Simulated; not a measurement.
**FeNi3 (Awaruite): parallel and opposed starts**

A self-consistent run ends on one state, which hangs on the start. Several orders of FeNi3 (Awaruite) are therefore started and their energies compared.

Program: an electronic-structure code. Level of theory: PBEsol; plane-wave spin-polarised DFT, collinear, default PAW files, self-consistent single point. Results are calculated unless marked as measured.

Report form: the programs' logs are mostly left out.

### 1. The starting structure

Symmetry: Pm-3m, No. 221, cubic system. Conventional cell: a = 3.545 Å, b = 3.545 Å, c = 3.545 Å, α = 90.00°, β = 90.00°, γ = 90.00°. Nearest to Fe lie 12 Ni at 2.51 Å. Ni has 4 Fe at 2.51 Å and 8 Ni at 2.51 Å nearest. Farther neighbours are not listed.

### 2. Order 1, typed as ferro ++++

The first start has every moment pointing the same way.

File input.yaml:

```yaml
crystal:
  lattice:
    - [3.545, 0.0, 0.0]
    - [0.0, 3.545, 0.0]
    - [0.0, 0.0, 3.545]
  atoms:
    - { symbol: Fe, position: [0.0, 0.0, 0.0], spin: 2.8 }
    - { symbol: Ni, position: [0.0, 0.5, 0.5], spin: 1.0 }
    - { symbol: Ni, position: [0.5, 0.0, 0.5], spin: 1.0 }
    - { symbol: Ni, position: [0.5, 0.5, 0.0], spin: 1.0 }
magnetization:
  spin_polarized: true
kpoints:
  mp_grid: { grid: [12, 12, 12] }
hamiltonian:
  xc: pbesol
scf:
  occupations: { method: fermi_dirac, width: 0.1 }
  lower_state_search: "off"
checkpoint:
  write: ground.run
  compress: false
  write_wavefunctions: false
  write_every: 100000
```

Started as:

```
> dft run input.yaml --threads 4 --pin off --max-ram 8192MiB --backend cpu --events-out ev --progress --plain --runs-dir out
```

It took 5.5 s on 4 threads of Arm Neoverse V2, shared host; peak memory 0.52 GiB.

Site moment by atom:

| atom | site moment (μB) |
| --- | --- |
| Fe1 | 2.89 |
| Ni2 | 0.68 |
| Ni3 | 0.68 |
| Ni4 | 0.68 |

The run ends ferromagnetic, with moments up to 2.89 μB.

### 3. Run 2 (ferri +−−−)

Opposed moments come next; the k mesh has the same density, so that energies compare.

input.yaml, the sections that differ from step 2:

```yaml
crystal:
  lattice:
    - [3.545, 0.0, 0.0]
    - [0.0, 3.545, 0.0]
    - [0.0, 0.0, 3.545]
  atoms:
    - { symbol: Fe, position: [0.0, 0.0, 0.0], spin: 2.8 }
    - { symbol: Ni, position: [0.0, 0.5, 0.5], spin: -1.0 }
    - { symbol: Ni, position: [0.5, 0.0, 0.5], spin: -1.0 }
    - { symbol: Ni, position: [0.5, 0.5, 0.0], spin: -1.0 }
# magnetization, kpoints, hamiltonian, scf, checkpoint: as in step 2
```

Wall time 7.1 s (4 threads); peak memory 0.51 GiB; 25 s of CPU time.

Site moment by atom:

```
atom  site moment (μB)
 Fe1              2.89
 Ni2              0.68
 Ni3              0.68
 Ni4              0.68
```

The run ends ferromagnetic, with moments up to 2.89 μB; some typed moments turned over.

### 4. Run 3 (antiferro q=(0,0,1/2) +−+−+−−+)

Wavevectors q are in fractions of the reciprocal vectors of the first cell as typed.

This order needs a doubled cell of 8 atoms.

input.yaml, the sections that differ from step 3:

```yaml
crystal:
  lattice:
    - [3.545, 0.0, 0.0]
    - [0.0, 3.545, 0.0]
    - [0.0, 0.0, 7.09]
  atoms:
    - { symbol: Fe, position: [0.0, 0.0, 0.0], spin: 2.8 }
    - { symbol: Fe, position: [0.0, 0.0, 0.5], spin: -2.8 }
    - { symbol: Ni, position: [0.0, 0.5, 0.25], spin: 1.0 }
    - { symbol: Ni, position: [0.0, 0.5, 0.75], spin: -1.0 }
    - { symbol: Ni, position: [0.5, 0.0, 0.25], spin: 1.0 }
    - { symbol: Ni, position: [0.5, 0.0, 0.75], spin: -1.0 }
    - { symbol: Ni, position: [0.5, 0.5, 0.0], spin: -1.0 }
    - { symbol: Ni, position: [0.5, 0.5, 0.5], spin: 1.0 }
kpoints:
  mp_grid: { grid: [12, 12, 6] }
# magnetization, hamiltonian, scf, checkpoint: as in step 3
```

It took 42 s on 4 threads; peak memory 1.2 GiB; 2.7 min of CPU time.

Site moment by atom:

```csv
atom,site moment (μB)
Fe1,2.91
Fe2,-2.91
Ni3,0.00
Ni4,0.00
Ni5,0.00
Ni6,0.00
Ni7,0.37
Ni8,-0.37
```

The run ends antiferromagnetic, with moments up to 2.91 μB; some typed moments turned over, 50.0 meV an atom above the first run in free energy.

### 5. Start 4: antiferro q=(1/2,1/2,1/2) +−+−+−+−

A self-consistent run from these starting moments shows which magnetic state they lead to.

The cell is doubled to 8 atoms to hold this order.

This run holds the same structure in another cell (a 3.545 → 7.090 Å, b 3.545 → 5.013 Å, c 7.090 → 5.013 Å, α 90.0 → 60.0°, β 90.0 → 45.0°, γ 90.0 → 45.0°).

input.yaml, the sections that differ from step 4:

```yaml
crystal:
  lattice:
    - [7.09, 0.0, 0.0]
    - [3.545, 3.545, 0.0]
    - [3.545, 0.0, 3.545]
  atoms:
    - { symbol: Fe, position: [0.0, 0.0, 0.0], spin: 2.8 }
    - { symbol: Fe, position: [0.5, 0.0, 0.0], spin: -2.8 }
    - { symbol: Ni, position: [0.5, 0.5, 0.5], spin: 1.0 }
    - { symbol: Ni, position: [0.0, 0.5, 0.5], spin: -1.0 }
    - { symbol: Ni, position: [0.0, 0.0, 0.5], spin: 1.0 }
    - { symbol: Ni, position: [0.5, 0.0, 0.5], spin: -1.0 }
    - { symbol: Ni, position: [0.0, 0.5, 0.0], spin: 1.0 }
    - { symbol: Ni, position: [0.5, 0.5, 0.0], spin: -1.0 }
kpoints:
  mp_grid: { grid: [6, 12, 12] }
# magnetization, hamiltonian, scf, checkpoint: as in step 4
```

The job ended after 17 s (4 threads; peak memory 1.2 GiB).

The run ends antiferromagnetic, with moments up to 2.92 μB; some typed moments fell under 0.15 μB, 87.1 meV an atom above the first run in free energy.

### 6. Start 5: antiferro q=(0,0,1/2) +−+−+−+−

The cell is doubled to 8 atoms to hold this order.

input.yaml, the sections that differ from step 5:

```yaml
crystal:
  lattice:
    - [3.545, 0.0, 0.0]
    - [0.0, 3.545, 0.0]
    - [0.0, 0.0, 7.09]
  atoms:
    - { symbol: Fe, position: [0.0, 0.0, 0.0], spin: 2.8 }
    - { symbol: Fe, position: [0.0, 0.0, 0.5], spin: -2.8 }
    - { symbol: Ni, position: [0.0, 0.5, 0.25], spin: 1.0 }
    - { symbol: Ni, position: [0.0, 0.5, 0.75], spin: -1.0 }
    - { symbol: Ni, position: [0.5, 0.0, 0.25], spin: 1.0 }
    - { symbol: Ni, position: [0.5, 0.0, 0.75], spin: -1.0 }
    - { symbol: Ni, position: [0.5, 0.5, 0.0], spin: 1.0 }
    - { symbol: Ni, position: [0.5, 0.5, 0.5], spin: -1.0 }
kpoints:
  mp_grid: { grid: [12, 12, 6] }
# magnetization, hamiltonian, scf, checkpoint: as in step 5
```

Elapsed: 40 s, on 4 threads; peak memory 1.2 GiB.

The run ends antiferromagnetic, with moments up to 2.91 μB; some typed moments fell under 0.15 μB, 50.0 meV an atom above the first run in free energy.

### 7. Ranking

Lowest of the starts tried; no proof of the ground state; «order kept» is no where a typed moment turned over or fell under 0.15 μB. Ranking, by row:

```
                       typed order        final state  order kept  energy over the lowest (meV an atom)  energy (meV a magnetic atom)  largest moment (μB)  net moment (μB a cell)  atoms
                        ferro ++++      ferromagnetic         yes                                     0                             0                2.889                   4.801      4
                        ferri +---      ferromagnetic          no                                     0                             0                2.889                   4.801      4
    antiferro q=(0,0,1/2) +-+-+--+  antiferromagnetic          no                                 50.03                         50.03                2.914                       0      8
    antiferro q=(0,0,1/2) +-+-+-+-  antiferromagnetic          no                                 50.03                         50.03                2.914                       0      8
antiferro q=(1/2,1/2,1/2) +-+-+-+-  antiferromagnetic          no                                 87.14                         87.14                2.922                       0      8
```

### 8. Summary of results

```json
{
  "lowest state found": "ferromagnetic (typed ferro ++++)",
  "largest site moment in that state": "2.89 μB",
  "net moment a cell in that state": "4.8 μB",
  "next state": "antiferromagnetic, 50.0 meV a magnetic atom higher"
}
```

**Reading.** Of the runs that finished, the ferromagnetic state from the start «ferro ++++» lies lowest, with moments up to 2.89 μB, 50 meV a magnetic atom below the next, an antiferromagnetic state. 4 of 5 starts lost or turned typed moments, so their energies belong to the state reached, not the one typed.

What this leaves open: Only free energies at a smearing of 0.1 eV are compared; with states at the Fermi level the differences shift at zero width. Only 3 distinct end states were reached, which is no proof of the ground state: further patterns and wavevectors are not in the ranking. The cell is a database entry; whether it is the phase that this substance takes at low temperature was not checked, so the results belong to this structure alone. The program's own search for lower states was off in the run that this rests on.

[Logs and program files are shortened in this print: banners, set-up blocks, solver, clock and traceback lines can be left out without a mark of their own.]

[Logs are printed without paths, hosts, clocks, repeated set-up lines and the standing remarks that a program may print on its own settings, such as how far it seeks lower states.]

[Hosts, paths, dates, database ids (printed as entryN), source tags and the programs' standing remarks are cut or masked in the printed files.]

[Where a cell is said to come from a database of computed structures, the database is the Materials Project.]
